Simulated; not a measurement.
**AlFe: which magnetic order is lowest**

Does AlFe prefer parallel or opposed moments?

Main program and level: unnamed code; PBE; plane-wave spin-polarised DFT, collinear, default PAW files, self-consistent single point.

Report form: the programs' logs are mostly left out.

### 1. Set-up

Symmetry: Pm-3m, No. 221, cubic system. Conventional cell: a = 2.910 Å, b = 2.910 Å, c = 2.910 Å, α = 90.00°, β = 90.00°, γ = 90.00°. Al has 8 Fe at 2.52 Å nearest. Fe has 8 Al at 2.52 Å nearest. Farther neighbours are not listed.

### 2. Run 1 (ferro +)

The first start has every moment pointing the same way.

input.yaml reads:

```yaml
crystal:
  lattice:
    - [2.91, 0.0, 0.0]
    - [0.0, 2.91, 0.0]
    - [0.0, 0.0, 2.91]
  atoms:
    - { symbol: Al, position: [0.0, 0.0, 0.0] }
    - { symbol: Fe, position: [0.5, 0.5, 0.5], spin: 2.8 }
magnetization:
  spin_polarized: true
kpoints:
  mp_grid: { grid: [12, 12, 12] }
hamiltonian:
  xc: pbe
scf:
  occupations: { method: fermi_dirac, width: 0.1 }
  lower_state_search: "off"
checkpoint:
  write: ground.run
  compress: false
  write_wavefunctions: false
  write_every: 100000
```

The run is started by

```
dft run input.yaml --threads 2 --pin off --max-ram 5120MiB --backend cpu --events-out ev --progress --plain --runs-dir out
```

Wall time 2.9 s (2 threads of Arm Neoverse V2, shared host); peak memory 0.29 GiB; 5.6 s of CPU time.

Site moment by atom:

| atom | site moment (μB) |
| --- | --- |
| Al1 | -0.031 |
| Fe2 | 0.767 |

The run ends ferromagnetic, with moments up to 0.767 μB.

### 3. Order 2, typed as antiferro q=(1/2,1/2,1/2) +−

Wavevectors q are in fractions of the reciprocal vectors of the first cell as typed.

Opposed moments come next; the k mesh has the same density, so that energies compare.

This order needs a doubled cell of 4 atoms.

input.yaml, the sections that differ from step 2:

```yaml
crystal:
  lattice:
    - [5.82, 0.0, 0.0]
    - [2.91, 2.91, 0.0]
    - [2.91, 0.0, 2.91]
  atoms:
    - { symbol: Al, position: [0.0, 0.0, 0.0] }
    - { symbol: Al, position: [0.5, 0.0, 0.0] }
    - { symbol: Fe, position: [0.75, 0.5, 0.5], spin: 2.8 }
    - { symbol: Fe, position: [0.25, 0.5, 0.5], spin: -2.8 }
kpoints:
  mp_grid: { grid: [6, 12, 12] }
# magnetization, hamiltonian, scf, checkpoint: as in step 2
```

It took 3.5 s on 2 threads; peak memory 0.36 GiB; 6.8 s of CPU time.

The site moment vanishes on all atoms.

The run ends non-magnetic by the rule used here (no moment over 0.15 μB; the largest is 0.000), 14.4 meV an atom above the first run in free energy.

### 4. Order 3, typed as antiferro q=(0,1/2,1/2) +−

The density is converged from the given moments; the state reached depends on that start.

The cell is doubled to 4 atoms to hold this order.

This run holds the same structure in another cell (a 5.820 → 2.910 Å, b 4.115 → 5.820 Å, α 60.0 → 45.0°, β 45.0 → 90.0°, γ 45.0 → 90.0°).

input.yaml, the sections that differ from step 3:

```yaml
crystal:
  lattice:
    - [2.91, 0.0, 0.0]
    - [0.0, 5.82, 0.0]
    - [0.0, 2.91, 2.91]
  atoms:
    - { symbol: Al, position: [0.0, 0.0, 0.0] }
    - { symbol: Al, position: [0.0, 0.5, 0.0] }
    - { symbol: Fe, position: [0.5, 0.0, 0.5], spin: 2.8 }
    - { symbol: Fe, position: [0.5, 0.5, 0.5], spin: -2.8 }
kpoints:
  mp_grid: { grid: [12, 6, 12] }
# magnetization, hamiltonian, scf, checkpoint: as in step 3
```

It took 6.7 s on 2 threads; peak memory 0.44 GiB; 13 s of CPU time.

Site moment by atom:

| atom | site moment (μB) |
| --- | --- |
| Al1 | 0.000 |
| Al2 | 0.000 |
| Fe3 | 0.886 |
| Fe4 | -0.886 |

The run ends antiferromagnetic, with moments up to 0.886 μB, 7.88 meV an atom above the first run in free energy.

### 5. Run 4 (antiferro q=(0,0,1/2) +−)

The cell is doubled to 4 atoms to hold this order.

This run holds the same structure in another cell (b 5.820 → 2.910 Å, c 4.115 → 5.820 Å, α 45.0 → 90.0°).

input.yaml, the sections that differ from step 4:

```yaml
crystal:
  lattice:
    - [2.91, 0.0, 0.0]
    - [0.0, 2.91, 0.0]
    - [0.0, 0.0, 5.82]
  atoms:
    - { symbol: Al, position: [0.0, 0.0, 0.0] }
    - { symbol: Al, position: [0.0, 0.0, 0.5] }
    - { symbol: Fe, position: [0.5, 0.5, 0.25], spin: 2.8 }
    - { symbol: Fe, position: [0.5, 0.5, 0.75], spin: -2.8 }
kpoints:
  mp_grid: { grid: [12, 12, 6] }
# magnetization, hamiltonian, scf, checkpoint: as in step 4
```

The job ended after 6.5 s (2 threads; peak memory 0.43 GiB; 13 s of CPU time).

The run ends antiferromagnetic, with moments up to 0.737 μB, 7.02 meV an atom above the first run in free energy.

### 6. The states side by side

Lowest of the starts tried; no proof of the ground state; «order kept» is no where a typed moment turned over or fell under 0.15 μB. Ranking, by row:

| typed order | final state | order kept | energy over the lowest (meV an atom) | energy (meV a magnetic atom) | largest moment (μB) | net moment (μB a cell) | atoms |
| --- | --- | --- | --- | --- | --- | --- | --- |
| ferro + | ferromagnetic | yes | 0 | 0 | 0.767 | 0.728 | 2 |
| antiferro q=(0,0,1/2) +- | antiferromagnetic | yes | 7.024 | 14.05 | 0.737 | 0 | 4 |
| antiferro q=(0,1/2,1/2) +- | antiferromagnetic | yes | 7.878 | 15.76 | 0.886 | 0 | 4 |
| antiferro q=(1/2,1/2,1/2) +- | non-magnetic | no | 14.41 | 28.83 | 0 | 0 | 4 |

### 7. Do the couplings give these energies?

Couplings from a run on the lowest state (constrained moments), the nearest shells, then any above a tenth of the largest J:

| pair | distance (Å) | mean J (meV) | range within the shell (meV) |
| --- | --- | --- | --- |
| Fe–Fe | 2.91 | 2.11 | 0 |
| Fe–Fe | 4.12 | -0.171 | 0 |
| Fe–Fe | 5.04 | 0.518 | 0 |
| Fe–Fe | 5.82 | -0.548 | 0 |
| Fe–Fe | 6.51 | -0.0260 | 0 |
| Fe–Fe | 7.13 | 0.0477 | 0 |
| Fe–Fe | 8.23 | 0.0958 | 0 |
| Fe–Fe | 8.73 | -0.0799 | 0.12 |

With E = −Σ J e·e over ordered pairs, summed pair by pair out to 11.64 Å, the orders cost (meV a magnetic atom):

| typed order | self-consistent | from the couplings |
| --- | --- | --- |
| ferro + | 0.0 | 0.0 |
| antiferro q=(0,0,1/2) +- | 14.0 | 15.7 |
| antiferro q=(0,1/2,1/2) +- | 15.8 | 13.0 |

### 8. What came out

```yaml
lowest_state_found: ferromagnetic (typed ferro +)
largest_site_moment_in_that_state: 0.767 μB
net_moment_a_cell_in_that_state: 0.73 μB
next_state: antiferromagnetic, 14.0 meV a magnetic atom higher
```

In words: Of the runs that finished, the ferromagnetic state from the start «ferro +» lies lowest, with moments up to 0.767 μB, 14 meV a magnetic atom below the next, an antiferromagnetic state. 1 of 4 starts lost or turned typed moments, so their energies belong to the state reached, not the one typed. The couplings rank the orders otherwise than the self-consistent runs; why was not tested. These are free energies at a smearing of 0.1 eV; extrapolated to zero width the step to the next state is 18.0 meV a magnetic atom.

To bear in mind: Only free energies at a smearing of 0.1 eV are compared; with states at the Fermi level the differences shift at zero width. Only 4 distinct end states were reached, which is no proof of the ground state: further patterns and wavevectors are not in the ranking. The cell is a database entry; whether it is the phase that this substance takes at low temperature was not checked, so the results belong to this structure alone. The program's own search for lower states was off in the run that this rests on.

[Logs and program files are shortened in this print: banners, set-up blocks, solver, clock and traceback lines can be left out without a mark of their own.]

[Logs are printed without paths, hosts, clocks, repeated set-up lines and the standing remarks that a program may print on its own settings, such as how far it seeks lower states.]

[Hosts, paths, dates, database ids (printed as entryN), source tags and the programs' standing remarks are cut or masked in the printed files.]

[Where a cell is said to come from a database of computed structures, the database is the Materials Project.]
